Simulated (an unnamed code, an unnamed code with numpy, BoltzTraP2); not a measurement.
## RbLuS2: Seebeck coefficient, 300 K against p-type doping, fitted and tested on a withheld row

System: RbLuS2, 1 Rb, 1 Lu and 2 S in the cell, space group R-3m. Cell as run: a = 7.954, b = 7.954, c = 7.954 Å, angles 29.1, 29.1, 29.1°, 4 atoms. From the study “RbLuS2: band edges, effective masses and transport”.

Method: DFT PBEsol, scalar-relativistic, plane waves, PAW (unnamed code). Settings shared by all rows: cutoff 420 eV, Gaussian occupations. Semilocal functionals usually give gaps that are too small, and light masses that are too light along with them. Spin–orbit coupling is left out, which can shift and split bands of the heavier elements. The cell is held at the given size, where this functional leaves a pressure of -1.7 GPa; gaps, masses and elastic constants belong to that cell.

Boltzmann transport in rigid bands with a constant relaxation time, without phonon drag. Mean of the diagonal.

Computed values, one withheld:

```csv
p-type doping (cm⁻³),"Seebeck coefficient, 300 K (μV/K)"
1.000e17,?
1.000e18,548.6
3.000e18,454.3
1.000e19,351.9
3.000e19,261.0
1.000e20,168.4
3.000e20,96.3
1.000e21,76.3
```

**Question.** What Seebeck coefficient, 300 K should the row at p-type doping = 1.000e17 cm⁻³ hold? Fit a suitable law to the other rows.

**Law.** For a non-degenerate semiconductor the Seebeck coefficient moves by (k/e) ln 10 = 198 μV/K for each decade of carriers, a straight line in log10 n. Only rows with |S| over 200 μV/K (a picked bound, near the onset of degeneracy) and past any maximum of |S| are used. In symbols, S = c0 + c1 log10 n, with Seebeck coefficient, 300 K in μV/K.

**Fit.** Least squares on 4 rows: the means are 18.7385 for log10 n and 403.95 for the value; the sums about the means are Sxx = 1.22753 and Sxy = -239.17. So c1 = Sxy/Sxx = -194.839 and c0 = 403.95 − c1 × 18.7385 = 4054.94.

```csv
p-type doping (cm⁻³),log10 n,computed,fit,computed − fit
1.000e18,18,548.6,547.84,0.76
3.000e18,18.477,454.3,454.90,-0.60
1.000e19,19,351.9,353.00,-1.10
3.000e19,19.477,261.0,260.06,0.94
```

The slope is -195 μV/K a decade, 98 % of the non-degenerate 198.

**Prediction.** At p-type doping = 1.000e17 cm⁻³, log10 n = 17, so the law predicts 742.68 μV/K. The computed value is 746.9 μV/K, 4.22 above the prediction (0.6 % of it). The row lies beyond the fitted rows, so this is an extrapolation. The miss is 4.9 times the rms residual of the fit, 0.87.

Measured cost of this study's runs, whether or not they are used above (unnamed code, PBEsol, RbLuS2, 4 atoms, cutoff 420 eV), all on 2 threads of Intel Xeon Platinum 8259CL at 2.50GHz (Skylake/Cascade Lake), shared host:

| run | k-mesh | dense mesh | wall time |
| --- | --- | --- | --- |
| SCF | 6×6×6 | – | 2.9 s |
| relaxation of atoms | 9×9×9 | – | 31 s |
| SCF, dense-mesh levels and bands, from a saved state | 9×9×9 | 18×18×18 | 35 s |
| SCF and states at listed k-points, from a saved state | 9×9×9 | – | 16 s |

[Launcher and loader lines and one remark on files are left out of these logs.]

[Logs are printed without paths, hosts, clocks, repeated set-up lines and the standing remarks that a program may print on its own settings, such as how far it seeks lower states.]

[Hosts, paths, dates, database ids (printed as entryN), source tags and the programs' standing remarks are cut or masked in the printed files.]
